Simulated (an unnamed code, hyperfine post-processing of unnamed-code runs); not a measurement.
# Reading the 7Li spectrum of LiFePO4

Calculated values: DFT, PBEsol+U, plane-wave PAW, default files (PAW set soft_2), collinear spin, scalar-relativistic (unnamed code), contact and point-dipole shifts scaled to 298 K with Θ = 0 K (a pure Curie law); spin-only moments, above the ordering temperature.

```
Fe P O Li
1.0
     5.70060    0.00000    0.00000
     0.00000    5.85886    0.00000
     0.00000    0.00000    8.06793
Fe P O Li
4 4 16 4
Direct
  0.50000 0.00000 0.50000
  0.00000 0.00000 0.00000
  0.00000 0.50000 0.00000
  0.50000 0.50000 0.50000
  0.00000 0.24999 0.62978
  0.50000 0.75001 0.12978
  0.00000 0.75001 0.37022
  0.50000 0.24999 0.87022
  0.22319 0.25001 0.51371
  0.72319 0.74999 0.01371
  0.77681 0.25001 0.51371
  0.27681 0.74999 0.01371
  0.77681 0.74999 0.48629
  0.27681 0.25001 0.98629
  0.22319 0.74999 0.48629
  0.72319 0.25001 0.98629
  0.00000 0.96988 0.26220
  0.50000 0.46992 0.76223
  0.00000 0.46992 0.73777
  0.50000 0.96988 0.23780
  0.00000 0.53008 0.26223
  0.50000 0.03012 0.76220
  0.00000 0.03012 0.73780
  0.50000 0.53008 0.23777
  0.75000 0.25018 0.25000
  0.25000 0.74982 0.75000
  0.25000 0.25018 0.25000
  0.75000 0.74982 0.75000
```

7Li MAS at 4.7 T (77.8 MHz), 62.5 kHz, 298 K; contact and dipolar shift alone, no orbital or quadrupolar part; lines under 1.5 % of the strongest are left out. NMR lines, with heights relative to the strongest:

```csv
position (ppm),intensity
-3457.7,3.0
-2654.1,14
-1850.6,42
-1047.0,100
-243.4,64
560.2,55
1363.8,45
2167.3,21
2970.9,6.0
```

Q: Find the isotropic shifts among the lines and assign them to the Li sites.

Sidebands are spaced by 804 ppm (the spinning rate over the resonance of 77.8 MHz). An isotropic line need not be the tallest: it is the area-weighted centre of its own family of sidebands, and the one that stays put when the rate is changed. Isotropic shifts: -243 ppm for atom 25 and the 3 atoms equivalent to it (4 Fe through links of 84° (8)), reduced anisotropy 2864 ppm.

The run (unnamed code, SCF and fields at the nuclei, PBEsol+U, spin-polarised, LiFePO4, 28 atoms, k-mesh 4×4×3, cutoff 420 eV) took 63 s on 4 threads of Arm Neoverse V1, shared host.

[Logs are printed without paths, hosts, clocks, repeated set-up lines and the standing remarks that a program may print on its own settings, such as how far it seeks lower states.]

[Hosts, paths, dates, database ids (printed as entryN), source tags and the programs' standing remarks are cut or masked in the printed files.]
